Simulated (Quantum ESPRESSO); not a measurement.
# The (100) face of fcc Sr (6-atom slab): surface electronic structure, part 4 of 6

Wanted: the bands by layer, the work function or ionisation potential, and valence spectra of the (100) face of fcc Sr (6-atom slab).

Quantum ESPRESSO 7.5; DFT, PBEsol, plane waves, ultrasoft GBRV pseudopotentials, scalar-relativistic.

So far, work function, upper face (eV): step 4 (planar potential and vacuum level) 2.52.

### Step 6. Bands by layer

The bands are solved at chosen points on the fixed potential, and their plane-wave coefficients give each state's share by layer.

Contents of bands.in:

```
&control
  calculation = 'bands'
  prefix = 'pes'
  outdir = './tmp'
  pseudo_dir = './pp'
  verbosity = 'high'
/
&system
  ibrav = 0
  nat = 6
  ntyp = 1
  ecutwfc = 40.0
  ecutrho = 200.0
  occupations = 'smearing'
  nbnd = 48
  smearing = 'fd'
  degauss = 0.00367
/
&electrons
  conv_thr = 3.6e-08
  mixing_beta = 0.3
  electron_maxstep = 120
  mixing_mode = 'local-TF'
  diago_full_acc = .true.
/
ATOMIC_SPECIES
Sr 87.6200 sr_pbesol_v1.uspp.F.UPF
CELL_PARAMETERS angstrom
 4.302532440 0.000000000 0.000000000
 -4.302532440 4.302532440 0.000000000
 0.000000000 0.000000000 28.211748260
ATOMIC_POSITIONS crystal
Sr 1.000000000 1.000000000 0.760012390
Sr 1.000000000 0.500000000 0.660324920
Sr 1.000000000 1.000000000 0.553919910
Sr 1.000000000 0.500000000 0.446080090
Sr 1.000000000 1.000000000 0.339675080
Sr 1.000000000 0.500000000 0.239987610
K_POINTS crystal
37
 0.50000000 0.00000000 0.00000000 1
 0.45833333 0.00000000 0.00000000 1
 0.41666667 0.00000000 0.00000000 1
 0.37500000 0.00000000 0.00000000 1
 0.33333333 0.00000000 0.00000000 1
 0.29166667 0.00000000 0.00000000 1
 ! [... 29 more points ...]
 0.05555556 0.05555556 0.00000000 1
 0.02777778 0.02777778 0.00000000 1
```

Run with:

```sh
$ OMP_NUM_THREADS=1 mpirun -n 4 pw.x -nk 4 -in bands.in > bands.out
```

Log:

```text
[banner, memory and clock lines left out]
Program PWSCF v.7.5 starts

          URL

     Atomic positions and unit cell read from directory:
     ./tmp/pes.save/

     Message from routine setup:
     using ibrav=0 with symmetry is DISCOURAGED, use correct ibrav instead

     G-vector sticks info

     bravais-lattice index     =            0
     lattice parameter (alat)  =       8.1306  a.u.
     unit-cell volume          =    3524.3165 (a.u.)^3
     number of atoms/cell      =            6
     number of atomic types    =            1
     number of electrons       =        60.00
     number of Kohn-Sham states=           48
     kinetic-energy cutoff     =      40.0000  Ry
     charge density cutoff     =     200.0000  Ry
     Exchange-correlation= SLA  PW   PSX  PSC
                           (   1   4  10   8   0   0   0)

     celldm(1)=   8.130608  celldm(2)=   0.000000  celldm(3)=   0.000000
     celldm(4)=   0.000000  celldm(5)=   0.000000  celldm(6)=   0.000000

     crystal axes: (cart. coord. in units of alat)
               a(1) = (   1.000000   0.000000   0.000000 )
               a(2) = (  -1.000000   1.000000   0.000000 )
               a(3) = (   0.000000   0.000000   6.557010 )

     reciprocal axes: (cart. coord. in units 2 pi/alat)
               b(1) = (  1.000000  1.000000 -0.000000 )
               b(2) = (  0.000000  1.000000  0.000000 )
               b(3) = (  0.000000 -0.000000  0.152509 )

     PseudoPot. # 1 for Sr read from file:
     ./pp/sr_pbesol_v1.uspp.F.UPF
     Pseudo is Ultrasoft + core correction, Zval = 10.0
     Generated by new atomic code, or converted to UPF format
     Using radial grid of  883 points,  6 beta functions with:
                l(1) =   0
                l(2) =   0
                l(3) =   1
                l(4) =   1
                l(5) =   2
                l(6) =   2
     Q(r) pseudized with  6 coefficients,  rinner =    1.400   1.400   1.400
                                                       1.400   1.400

     atomic species   valence    mass     pseudopotential
     Sr               10.00    87.62000     Sr( 1.00)

     16 Sym. Ops., with inversion, found ( 8 have fractional translation)

                                    s                        frac. trans.

      isym =  1     identity

 cryst.   s( 1) = (     1          0          0      )
                  (     0          1          0      )
                  (     0          0          1      )

 cart.    s( 1) = (  1.0000000  0.0000000  0.0000000 )
                  (  0.0000000  1.0000000  0.0000000 )
                  (  0.0000000  0.0000000  1.0000000 )

      isym =  2     180 deg rotation - cart. axis [0,0,1]

 cryst.   s( 2) = (    -1          0          0      )
                  (     0         -1          0      )
                  (     0          0          1      )

 cart.    s( 2) = ( -1.0000000  0.0000000  0.0000000 )
                  (  0.0000000 -1.0000000  0.0000000 )
                  (  0.0000000  0.0000000  1.0000000 )

      isym =  3     180 deg rotation - cart. axis [0,1,0]

 cryst.   s( 3) = (    -1          0          0      )    f =(  0.0000000 )
                  (     2          1          0      )       (  0.5000000 )
                  (     0          0         -1      )       (  0.0000000 )

 cart.    s( 3) = ( -1.0000000  0.0000000  0.0000000 )    f =( -0.5000000 )
                  (  0.0000000  1.0000000  0.0000000 )       (  0.5000000 )
                  (  0.0000000  0.0000000 -1.0000000 )       (  0.0000000 )

      isym =  4     180 deg rotation - cart. axis [1,0,0]

 cryst.   s( 4) = (     1          0          0      )    f =(  0.0000000 )
                  (    -2         -1          0      )       (  0.5000000 )
                  (     0          0         -1      )       (  0.0000000 )

 cart.    s( 4) = (  1.0000000  0.0000000  0.0000000 )    f =( -0.5000000 )
                  (  0.0000000 -1.0000000  0.0000000 )       (  0.5000000 )
                  (  0.0000000  0.0000000 -1.0000000 )       (  0.0000000 )

      isym =  5     180 deg rotation - cart. axis [1,1,0]

 cryst.   s( 5) = (     1          1          0      )    f =(  0.0000000 )
                  (     0         -1          0      )       (  0.5000000 )
                  (     0          0         -1      )       (  0.0000000 )

 cart.    s( 5) = (  0.0000000  1.0000000  0.0000000 )    f =( -0.5000000 )
                  (  1.0000000  0.0000000  0.0000000 )       (  0.5000000 )
                  (  0.0000000  0.0000000 -1.0000000 )       (  0.0000000 )

      isym =  6     180 deg rotation - cart. axis [1,-1,0]

 cryst.   s( 6) = (    -1         -1          0      )    f =(  0.0000000 )
                  (     0          1          0      )       (  0.5000000 )
                  (     0          0         -1      )       (  0.0000000 )

 cart.    s( 6) = (  0.0000000 -1.0000000  0.0000000 )    f =( -0.5000000 )
                  ( -1.0000000  0.0000000  0.0000000 )       (  0.5000000 )
                  (  0.0000000  0.0000000 -1.0000000 )       (  0.0000000 )

      isym =  7      90 deg rotation - cart. axis [0,0,-1]

 cryst.   s( 7) = (    -1         -1          0      )
                  (     2          1          0      )
                  (     0          0          1      )

 cart.    s( 7) = (  0.0000000  1.0000000  0.0000000 )
                  ( -1.0000000  0.0000000  0.0000000 )
                  (  0.0000000  0.0000000  1.0000000 )

      isym =  8      90 deg rotation - cart. axis [0,0,1]

 cryst.   s( 8) = (     1          1          0      )
                  (    -2         -1          0      )
                  (     0          0          1      )

 cart.    s( 8) = (  0.0000000 -1.0000000  0.0000000 )
                  (  1.0000000  0.0000000  0.0000000 )
                  (  0.0000000  0.0000000  1.0000000 )

      isym =  9     inversion

 cryst.   s( 9) = (    -1          0          0      )    f =(  0.0000000 )
[...]
cart.    s( 9) = ( -1.0000000  0.0000000  0.0000000 )    f =( -0.5000000 )
[...]
isym = 10     inv. 180 deg rotation - cart. axis [0,0,1]

 cryst.   s(10) = (     1          0          0      )    f =(  0.0000000 )
[...]
cart.    s(10) = (  1.0000000  0.0000000  0.0000000 )    f =( -0.5000000 )
[...]
isym = 11     inv. 180 deg rotation - cart. axis [0,1,0]

 cryst.   s(11) = (     1          0          0      )
[...]
cart.    s(11) = (  1.0000000  0.0000000  0.0000000 )
[...]
isym = 12     inv. 180 deg rotation - cart. axis [1,0,0]

 cryst.   s(12) = (    -1          0          0      )
[...]
4        Sr     tau(   4) = (  1.0000000  0.5000000  0.4460801  )
         5        Sr     tau(   5) = (  1.0000000  1.0000000  0.3396751  )
         6        Sr     tau(   6) = (  1.0000000  0.5000000  0.2399876  )

     number of k points=    37  Fermi-Dirac smearing, width (Ry)=  0.0037
                       cart. coord. in units 2pi/alat
        k(    1) = (   0.5000000   0.5000000   0.0000000), wk =   0.0540541
        k(    2) = (   0.4583333   0.4583333   0.0000000), wk =   0.0540541
        k(    3) = (   0.4166667   0.4166667   0.0000000), wk =   0.0540541
        k(    4) = (   0.3750000   0.3750000   0.0000000), wk =   0.0540541
        k(    5) = (   0.3333333   0.3333333   0.0000000), wk =   0.0540541
        k(    6) = (   0.2916667   0.2916667   0.0000000), wk =   0.0540541
        k(    7) = (   0.2500000   0.2500000   0.0000000), wk =   0.0540541
        k(    8) = (   0.2083333   0.2083333   0.0000000), wk =   0.0540541
        k(    9) = (   0.1666667   0.1666667   0.0000000), wk =   0.0540541
        k(   10) = (   0.1250000   0.1250000   0.0000000), wk =   0.0540541
        k(   11) = (   0.0833333   0.0833333   0.0000000), wk =   0.0540541
        k(   12) = (   0.0416667   0.0416667   0.0000000), wk =   0.0540541
        k(   13) = (   0.0000000   0.0000000   0.0000000), wk =   0.0540541
        k(   14) = (   0.0000000   0.0625000   0.0000000), wk =   0.0540541
        k(   15) = (   0.0000000   0.1250000   0.0000000), wk =   0.0540541
        k(   16) = (   0.0000000   0.1875000   0.0000000), wk =   0.0540541
[...]
cryst. coord.
[...]
k(   30) = (   0.2222222   0.2222222   0.0000000), wk =   0.0540541
        k(   31) = (   0.1944444   0.1944444   0.0000000), wk =   0.0540541
        k(   32) = (   0.1666667   0.1666667   0.0000000), wk =   0.0540541
        k(   33) = (   0.1388889   0.1388889   0.0000000), wk =   0.0540541
        k(   34) = (   0.1111111   0.1111111   0.0000000), wk =   0.0540541
        k(   35) = (   0.0833333   0.0833333   0.0000000), wk =   0.0540541
        k(   36) = (   0.0555556   0.0555556   0.0000000), wk =   0.0540541
        k(   37) = (   0.0277778   0.0277778   0.0000000), wk =   0.0540541

     Dense  grid:   168239 G-vectors     FFT dimensions: (  40,  54, 240)

     Smooth grid:   120547 G-vectors     FFT dimensions: (  36,  48, 216)

     Dynamical RAM for                 wfc:      11.03 MB

     Dynamical RAM for     wfc (w. buffer):      11.03 MB

     Dynamical RAM for           str. fact:       2.57 MB

     Dynamical RAM for           local pot:       0.00 MB

     Dynamical RAM for          nlocal pot:      24.81 MB

     Dynamical RAM for                qrad:       1.14 MB

     Dynamical RAM for          rho,v,vnew:      19.57 MB

     Dynamical RAM for           G-vectors:      10.55 MB

     Dynamical RAM for          h,s,v(r/c):       0.42 MB

     Dynamical RAM for          <psi|beta>:       0.08 MB

     Dynamical RAM for                 psi:      22.05 MB

     Dynamical RAM for                hpsi:      22.05 MB

     Dynamical RAM for                spsi:      22.05 MB

     Dynamical RAM for      wfcinit/wfcrot:      22.11 MB

     Dynamical RAM for           addusdens:     125.15 MB

     Check: negative core charge=   -0.000001

     The potential is recalculated from file :
     ./tmp/pes.save/charge-density

     negative rho (up, down):  3.971E-01 0.000E+00
     Starting wfcs are   78 randomized atomic wfcs

     Band Structure Calculation
     Davidson diagonalization with overlap

     Computing kpt #:     1  of    10 on this pool

     Computing kpt #:     2  of    10 on this pool

     Computing kpt #:     3  of    10 on this pool

     Computing kpt #:     4  of    10 on this pool

     Computing kpt #:     5  of    10 on this pool

     Computing kpt #:     6  of    10 on this pool

     Computing kpt #:     7  of    10 on this pool

     Computing kpt #:     8  of    10 on this pool

     Computing kpt #:     9  of    10 on this pool

     Computing kpt #:    10  of    10 on this pool

     ethr =  6.00E-11,  avg # of iterations = 53.1

     End of band structure calculation

          k = 0.5000 0.5000 0.0000 ( 15096 PWs)   bands (ev):

   -34.6462 -34.6462 -34.1925 -34.1925 -34.0446 -34.0446 -16.6688 -16.6688
   -16.6575 -16.6575 -16.6575 -16.6575 -16.2658 -16.2658 -16.2153 -16.2153
   -16.1819 -16.1819 -16.0852 -16.0852 -16.0833 -16.0833 -16.0535 -16.0535
     1.7966   1.7966   2.0245   2.0245   2.3577   2.3577   2.7220   2.7220
     2.7500   2.7500   2.8748   2.8748   3.0792   3.0792   3.2737   3.2737
     4.1602   4.1602   4.1605   4.1605   4.5692   4.5692   5.3392   5.3392

          k = 0.4583 0.4583 0.0000 ( 15076 PWs)   bands (ev):

   -34.6463 -34.6463 -34.1927 -34.1926 -34.0447 -34.0447 -16.6693 -16.6693
   -16.6561 -16.6561 -16.6561 -16.6561 -16.2641 -16.2641 -16.2166 -16.2139
   -16.1833 -16.1799 -16.0838 -16.0834 -16.0820 -16.0819 -16.0534 -16.0533
     1.7211   1.8289   1.9493   2.0551   2.3011   2.3760   2.7275   2.7296
     2.7399   2.7635   2.8584   2.8841   3.0608   3.0790   3.2629   3.2813
     4.0149   4.0257   4.1533   4.1535   4.6857   4.7038   5.3837   5.3899

          k = 0.4167 0.4167 0.0000 ( 15110 PWs)   bands (ev):

   -34.6467 -34.6467 -34.1934 -34.1928 -34.0451 -34.0451 -16.6707 -16.6707
   -16.6522 -16.6522 -16.6518 -16.6518 -16.2594 -16.2593 -16.2193 -16.2099
   -16.1869 -16.1750 -16.0798 -16.0784 -16.0782 -16.0779 -16.0531 -16.0528
     1.5050   1.7295   1.9274   2.1018   2.1558   2.3939   2.6731   2.7279
[...]
k = 0.3750 0.3750 0.0000 ( 15090 PWs)   bands (ev):

[...]
k = 0.3333 0.3333 0.0000 ( 15064 PWs)   bands (ev):

[...]
k = 0.2917 0.2917 0.0000 ( 15032 PWs)   bands (ev):

[...]
k = 0.2500 0.2500 0.0000 ( 15060 PWs)   bands (ev):

[...]
k = 0.2083 0.2083 0.0000 ( 15045 PWs)   bands (ev):

[...]
k = 0.1667 0.1667 0.0000 ( 15045 PWs)   bands (ev):

[...]
k = 0.1250 0.1250 0.0000 ( 15045 PWs)   bands (ev):

[...]
k = 0.0833 0.0833 0.0000 ( 15067 PWs)   bands (ev):

[...]
k = 0.0417 0.0417 0.0000 ( 15077 PWs)   bands (ev):

[...]
k = 0.0000 0.0000 0.0000 ( 15087 PWs)   bands (ev):

[...]
k = 0.0000 0.0625 0.0000 ( 15083 PWs)   bands (ev):

[...]
k = 0.0000 0.1250 0.0000 ( 15051 PWs)   bands (ev):

[...]
k = 0.0000 0.1875 0.0000 ( 15044 PWs)   bands (ev):

[...]
k = 0.2222 0.4444 0.0000 ( 15062 PWs)   bands (ev):

[...]
k = 0.1944 0.3889 0.0000 ( 15047 PWs)   bands (ev):

[...]
k = 0.1667 0.3333 0.0000 ( 15035 PWs)   bands (ev):

[...]
k = 0.1389 0.2778 0.0000 ( 15049 PWs)   bands (ev):

[...]
k = 0.1111 0.2222 0.0000 ( 15039 PWs)   bands (ev):

[...]
k = 0.0833 0.1667 0.0000 ( 15046 PWs)   bands (ev):

[...]
k = 0.0556 0.1111 0.0000 ( 15067 PWs)   bands (ev):

[...]
2.9008   2.9146   3.1205   3.5099   3.5851   4.0080   4.1043   4.4616
     4.5346   4.5860   4.7200   4.7384   4.8741   4.8811   5.0336   5.1186

          k = 0.0278 0.0556 0.0000 ( 15073 PWs)   bands (ev):

   -34.6543 -34.6543 -34.2049 -34.1968 -34.0526 -34.0526 -16.6916 -16.6916
   -16.5748 -16.5748 -16.5724 -16.5724 -16.2540 -16.1836 -16.1688 -16.1638
   -16.1387 -16.1356 -16.0569 -16.0496 -16.0047 -16.0044 -16.0026 -16.0022
    -1.1470  -0.8682  -0.3475   0.3475   1.0624   1.5904   2.6998   2.7972
     2.8547   2.8714   3.1316   3.5640   3.6288   4.0789   4.1999   4.5586
     4.6444   4.6720   4.7008   4.7477   4.8099   4.9397   4.9962   5.0723

     XML data file, pseudopotentials, collected wavefunctions

                                        0.00s GPU  (     605 calls)
```

Wall time 2.7 min (4 MPI ranks of Intel Xeon Platinum 8259CL at 2.50GHz (Skylake/Cascade Lake), shared host).

A(k,E), total over k along the path and E. Zero: Fermi level.

Values in eV⁻¹, 12 rows by 16 columns, each cell a mean:
```
4.9 3.6 6.5 6.8 6.7 6.4 9.5 9.1 4.5 2.9 4.1 6.5 6.7 6.7 6.4 9.5
4.8 6.4 6.0 4.1 3.7 4.7 4.1 4.1 6.7 6.9 6.9 5.8 4.1 3.7 4.7 4.1
9.3 8.1 5.1 4.4 4.5 4.6 5.3 5.6 6.4 7.5 6.0 5.0 4.4 4.5 4.6 5.3
4.8 2.9 2.0 1.4 1.3 2.0 2.3 2.2 3.2 3.7 4.6 2.1 1.5 1.3 2.0 2.3
0.4 2.1 1.6 1.5 1.4 1.6 3.9 4.8 2.9 2.2 2.1 1.7 1.5 1.4 1.6 3.9
0.1 0.5 2.1 1.6 1.6 2.0 1.0 0.3 0.4 0.2 0.3 2.2 1.6 1.6 2.0 1.0
0.1 0.1 0.9 2.2 2.3 1.4 0.1 0.1 0.1 0.1 0.1 0.7 2.2 2.3 1.4 0.1
0.0 0.0 0.1 0.4 0.6 0.1 0.1 0.0 0.0 0.0 0.0 0.1 0.4 0.6 0.1 0.1
0.0 0.0 0.0 0.1 0.1 0.0 0.0 0.0 0.0 0.0 0.0 0.0 0.1 0.1 0.0 0.0
0.0 0.0 0.0 0.0 0.0 0.0 0.0 0.0 0.0 0.0 0.0 0.0 0.0 0.0 0.0 0.0
0.0 0.0 0.0 0.0 0.0 0.0 0.0 0.0 0.0 0.0 0.0 0.0 0.0 0.0 0.0 0.0
0.0 0.0 0.0 0.0 0.0 0.0 0.0 0.0 0.0 0.0 0.0 0.0 0.0 0.0 0.0 0.0
```
Columns: k along the path (Å⁻¹) from 0 to 4.13 (not evenly spaced); rows upwards: E (eV) from -7.7 to 2.34.

A(k,E), top over k along the path and E. Zero: Fermi level.

Ten even steps from '0' (0.00 eV⁻¹) to '9' (3.04 eV⁻¹), each cell a mean:
```
421355434446666421124554344466
976763211245555556555532112455
134222111122223544564221111222
234555433443222344333454334432
544323455423444444443334553234
332110000011111222222100000111
221110000011001211231100000110
001111100101343111111111001013
000111000011111110001110000111
000010111111000000000111111110
000011100110000000000111001100
000001111100000000000011111000
000000011000000000000000110000
000000000000000000000000000000
000000000000000000000000000000
000000000000000000000000000000
000000000000000000000000000000
000000000000000000000000000000
000000000000000000000000000000
000000000000000000000000000000
000000000000000000000000000000
000000000000000000000000000000
```
Columns: k along the path (Å⁻¹) from 0 to 4.13 (not evenly spaced); rows upwards: E (eV) from -7.7 to 2.34.

A(k,E), middle over k along the path and E. Zero: Fermi level.

Values in eV⁻¹, 12 rows by 16 columns, each cell a mean:
```
0.18 0.19 0.57 0.94 0.98 0.79 1.07 1.03 0.39 0.12 0.30 0.64 0.92 0.98 0.79 1.07
0.93 1.16 1.19 0.80 0.74 0.78 0.60 0.56 1.00 1.14 1.02 0.99 0.79 0.74 0.78 0.60
1.63 1.16 0.59 0.36 0.36 0.61 0.82 0.88 1.01 1.16 0.97 0.71 0.38 0.36 0.61 0.82
0.71 0.47 0.32 0.26 0.24 0.34 0.35 0.32 0.49 0.63 0.74 0.33 0.26 0.24 0.34 0.35
0.07 0.35 0.22 0.21 0.21 0.19 0.66 0.82 0.50 0.34 0.36 0.24 0.21 0.21 0.19 0.66
0.02 0.10 0.35 0.27 0.23 0.36 0.17 0.05 0.07 0.03 0.06 0.35 0.27 0.23 0.36 0.17
0.01 0.01 0.16 0.33 0.34 0.22 0.02 0.01 0.01 0.01 0.01 0.13 0.33 0.34 0.22 0.02
0.01 0.01 0.01 0.08 0.12 0.02 0.01 0.01 0.01 0.01 0.01 0.01 0.08 0.12 0.02 0.01
0.00 0.00 0.01 0.01 0.01 0.01 0.00 0.00 0.00 0.00 0.00 0.01 0.01 0.01 0.01 0.00
0.00 0.00 0.00 0.00 0.01 0.00 0.00 0.00 0.00 0.00 0.00 0.00 0.00 0.01 0.00 0.00
0.00 0.00 0.00 0.00 0.00 0.00 0.00 0.00 0.00 0.00 0.00 0.00 0.00 0.00 0.00 0.00
0.00 0.00 0.00 0.00 0.00 0.00 0.00 0.00 0.00 0.00 0.00 0.00 0.00 0.00 0.00 0.00
```
Columns: k along the path (Å⁻¹) from 0 to 4.13 (not evenly spaced); rows upwards: E (eV) from -7.7 to 2.34.

Peaks of A(k,E) at the labelled points: for each region the eleven nearest the zero at most, each over 6 % of that point's highest, and the highest may be left out; weight and spread sum the levels within three half widths or 0.3 eV, so near peaks share levels. Peaks of the spectral function, the first 40 of 117 rows:

```csv
point,weight on,E (eV),A (1/eV),weight near the peak,rms spread of levels (eV)
"(½,0)",total,-0.56,7.923,4,0.114
"(½,0)",total,-0.34,8.398,4,0.114
"(½,0)",total,0,8.397,2,0
"(½,0)",total,0.38,16.18,6,0.066
"(½,0)",total,0.72,10.26,6,0.163
"(½,0)",total,0.9,8.942,4,0.097
"(½,0)",total,1.8,13.41,4,0
"(½,0)",total,2.2,7.346,2,0
"(½,0)",top,-0.34,1.529,0.57,0.105
"(½,0)",top,0,1.637,0.418,0
"(½,0)",top,0.38,2.451,0.859,0.06
"(½,0)",top,1.8,6.335,1.95,0
"(½,0)",top,2.2,2.151,0.554,0
"(½,0)",middle,-0.56,1.622,0.507,0.054
"(½,0)",middle,0,1.747,0.468,0
"(½,0)",middle,0.5,3.081,1.257,0.103
"(½,0)",middle,0.9,2.592,0.862,0.072
"(½,0)",middle,2.2,0.578,0.164,0
Γ,total,-3.28,3.708,2,0.14
Γ,total,-2.74,3.442,1,0
Γ,total,-2.06,3.386,1,0
Γ,total,-1.34,3.46,1,0
Γ,total,-0.8,3.454,1,0
Γ,total,0.46,10.62,4,0.064
Γ,total,0.76,4.768,3,0.135
Γ,total,1.24,6.579,2,0.03
Γ,total,1.84,5.753,2,0.064
Γ,total,2.34,16.37,7,0.088
Γ,top,-3.28,0.673,0.267,0.126
Γ,top,-2.74,0.805,0.239,0
Γ,top,-2.06,0.762,0.228,0
Γ,top,-1.34,0.649,0.189,0
Γ,top,-0.8,0.354,0.092,0
Γ,top,0.48,3.491,1.431,0.121
Γ,top,0.74,1.108,1.035,0.115
Γ,top,1.26,0.838,0.23,0.025
Γ,top,1.86,0.801,0.267,0.063
Γ,top,2.4,2.419,1.363,0.15
Γ,middle,-3.56,0.811,0.264,0.065
Γ,middle,-2.74,0.875,0.268,0
```

(Continued in part 5 of 6.)

[Logs are printed without paths, hosts, clocks, repeated set-up lines and the standing remarks that a program may print on its own settings, such as how far it seeks lower states.]

[Hosts, paths, dates, database ids (printed as entryN), source tags and the programs' standing remarks are cut or masked in the printed files.]

[Maps of the electrostatic potential energy from the unnamed code leave out the sawtooth potential of an applied field or a dipole correction, so their vacuum need not be flat; work functions include it.]
